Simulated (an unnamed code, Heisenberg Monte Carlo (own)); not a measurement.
**From J_ij to an ordering temperature, by hand: MnS in P6_3mc, not its usual structure**

Given the computed couplings of MnS in P6_3mc, not its usual structure, work out by hand what they imply, and check the program's own numbers.

Program: the unnamed code. Level of theory: PBEsol with U = 4 eV on Mn d; plane-wave spin-polarised DFT, collinear, default PAW files, exchange couplings from one run's states. Results are calculated unless marked as measured.

In doubt: warnings of the run leave room for a lower electronic state (unnamed code), so energies may not be the lowest and differences between runs may mislead; couplings from runs with rigid moments are approximate, which bears on exchange couplings and what follows from them.

## 1. Set-up

It takes space group P6_3mc (No. 186, hexagonal). The conventional cell has a = 3.954 Å, b = 3.954 Å, c = 6.343 Å, α = 90.00°, β = 90.00°, γ = 120.00°. Nearest to Mn lie 4 S at 2.36 to 2.42 Å. Nearest to S lie 4 Mn at 2.36 to 2.42 Å. Farther neighbours and most contacts between anions are not listed.

## 2. Given

input.yaml

```yaml
crystal:
  lattice:
    - [3.9535769233, 0.0, 0.0]
    - [-3.9535769234, 6.8477961028, 0.0]
    - [0.0, 0.0, 6.34252886]
  atoms:
    - { symbol: Mn, position: [0.33333333, 0.333333335, 0.99884467], spin: 4.2 }
    - { symbol: Mn, position: [0.33333333, 0.833333335, 0.99884467], spin: -4.2 }
    - { symbol: Mn, position: [0.66666667, 0.166666665, 0.49886144], spin: -4.2 }
    - { symbol: Mn, position: [0.66666667, 0.666666665, 0.49886144], spin: 4.2 }
    - { symbol: S, position: [0.66666667, 0.166666665, 0.1261543] }
    - { symbol: S, position: [0.66666667, 0.666666665, 0.1261543] }
    - { symbol: S, position: [0.33333333, 0.333333335, 0.6261406] }
    - { symbol: S, position: [0.33333333, 0.833333335, 0.6261406] }
magnetization:
  spin_polarized: true
kpoints:
  mp_grid: { grid: [8, 4, 4] }
  band_path:
    path:
      - [0.0, 0.0, 0.0]
      - [-0.5, 0.5, 0.0]
      - [-0.5, 1.0, 0.0]
      - [0.0, 0.5, 0.0]
      - [0.0, 0.0, 0.0]
      - [0.0, 0.0, -0.5]
      - [-0.5, 0.5, -0.5]
    npoints: 11
hamiltonian:
  xc: pbesol
  hubbard:
    sites: [{ species: Mn, l: d, u_eff: 4.0, starting_ns: occupation_matrices }]
scf:
  occupations: { method: fermi_dirac, width: 0.1 }
  lower_state_search: "off"
output:
  write_bands: true
  eigenstates:
    nscf_kmesh: { grid: [8, 4, 4] }
    top_band: c63
    exchange_couplings: { magnetic: [{ species: Mn }] }
checkpoint:
  read: ground.run
```

Started as:

```sh
$ dft run input.yaml --threads 4 --pin off --max-ram 8192MiB --backend cpu --events-out ev --progress --plain --runs-dir out
```

Numbers of over 12 decimals in the logs are rounded to 6 here.

The log of the run:

```text
[...]
k-point 0 ↑: bands = [... 38 lower, 6.0131, 6.0394, 6.0840, 6.2066, 9.0903, 9.3700, 10.0067, 10.1581, ... 15 higher]
  k-point 1 ↑: bands = [... 38 lower, 5.8480, 5.9561, 6.0813, 6.1773, 9.5060, 9.5609, 10.0952, 10.2068, ... 15 higher]
  k-point 2 ↑: bands = [... 38 lower, 5.9306, 5.9306, 6.1150, 6.1150, 9.8266, 9.8266, 10.0775, 10.0775, ... 15 higher]
  k-point 38 ↓: bands = [... 38 lower, 4.9126, 4.9126, 5.6447, 5.6447, 9.6017, 9.6017, 9.9328, 9.9328, ... 15 higher]
Occupation matrices written to <dir>
[key lines of the parts left out:]
SCF converged after 13 iterations
Magnetization: -0.0000 μB (42.0000 up, 42.0000 down)
Free energy (F): -19014.789151 eV
Fermi energy:    7.765188 eV
```

Wall time 12 min (4 threads of Arm Neoverse V1, shared host); peak memory 2.5 GiB; 46 min of CPU time.

This run about the antiferromagnetic state, at constrained moments, gave the couplings below. The convention is E = −Σ J_ij e_i·e_j over ordered pairs of unit vectors, so every pair counts twice and J > 0 favours parallel moments. The Mn atoms that carry the moments see the same couplings, so one of them stands for all; s is +1 for neighbours whose moment is parallel in this state and −1 for opposed ones.

```csv
distance (Å),neighbours z,s,J (meV)
3.91,2,+1,-5.51
3.91,4,-1,-5.91
3.95,2,+1,-5.98
3.95,4,-1,-5.74
```

Shells beyond 3.95 Å are left out: from this cut on the running sum stays, over the next shells, within 2.5 % of the sum out to 9.8 Å, so closeness to the program's value is partly built in; the exercise shows the formula.

## 3. The molecular field

Replace the neighbours of one spin by their thermal mean, ⟨e_j⟩ = s_j m ẑ. Since each pair enters the energy twice, the spin feels E = −h e_z with h = 2 J₀ m and J₀ = Σ z s J. A classical unit vector in this field has m = L(h/k_BT), and the Langevin function starts as L(x) ≈ x/3. A solution with m ≠ 0 first appears where 2 J₀/(3 k_BT) = 1.

| distance (Å) | z × s × J | term (meV) | running J₀ (meV) | 2 J₀/3k_B (K) |
| --- | --- | --- | --- | --- |
| 3.91 | 2 × (+1) × (-5.51) | -11.0 | -11.0 | -85.3 |
| 3.91 | 4 × (-1) × (-5.91) | 23.6 | 12.6 | 97.6 |
| 3.95 | 2 × (+1) × (-5.98) | -12.0 | 0.660 | 5.11 |
| 3.95 | 4 × (-1) × (-5.74) | 23.0 | 23.6 | 183 |

With k_B = 0.08617 meV/K: T = 2 × 23.62 / (3 × 0.08617) = 183 K. The program, summing all shells, gives 183 K.

## 4. A check against total energies

The energy of a collinear order is −Σ z s J a spin, with the signs s of that order. Summed by program over every pair out to 9.8 Å, against the free energies of self-consistent runs at a smearing of 0.1 eV (meV a magnetic atom, above «antiferro q=(0,1/2,0) +−−+»; q in fractions of the reciprocal vectors of the smallest cell):

| typed order | from the couplings | self-consistent | largest moment (μB) |
| --- | --- | --- | --- |
| antiferro q=(0,1/2,1/2) +−+− | 12.2 | 12.1 | 4.22 |
| antiferro q=(0,1/2,0) +−+− | 25.8 | 25.2 | 4.23 |
| antiferro +− | 24.6 | 26.6 | 4.23 |
| antiferro q=(0,0,1/2) +−+− | 57.4 | 60.6 | 4.25 |
| ferro ++ | 93.4 | 102 | 4.29 |

## 5. Summary of results

| Quantity | Value |
| --- | --- |
| J₀ from the table | 23.6 meV |
| mean-field temperature by hand | 183 K |
| mean-field temperature of the program | 183 K |

**Reading.** The table gives J₀ = 23.6 meV and a mean-field temperature of 183 K, 0.078 % from the program's value. Summed by distance, the neighbours at 3.91 Å support the order most, with 12.6 meV. The negative terms, 2 of 4, work against the order and lower J₀ by 23.0 meV together. The couplings miss the energies of the other orders by up to 9 %; leaving out the last 1 Å of pairs moves the sums by up to 0.110 meV. Fluctuations lower the estimate: 62.3 K by Monte Carlo (own code), smoothed heat-capacity peak, against 183 K in mean field.

Caveats: In sibling runs with other settings (the kind of rotation, the Hubbard U, the functional and Hund's J; 7 of 7 at rigid moments) this order is in none of them the lowest by its couplings. This exercise is set only for crystals whose listed pairs give the program's mean-field value within 4 %, so that agreement is no test of the method. Temperatures are for classical spins of fixed length. The cell is a computed entry of a database, at its computed volume; whether it is the phase that this substance takes at low temperature was not checked, so the results belong to this structure alone. The program's own search for lower states was off in the run that this rests on.

[Logs and program files are shortened in this print: banners, set-up blocks, solver, clock and traceback lines can be left out without a mark of their own.]

[Logs are printed without paths, hosts, clocks, repeated set-up lines and the standing remarks that a program may print on its own settings, such as how far it seeks lower states.]

[Hosts, paths, dates, database ids (printed as entryN), source tags and the programs' standing remarks are cut or masked in the printed files.]

[Where a cell is said to come from a database of computed structures, the database is the Materials Project.]
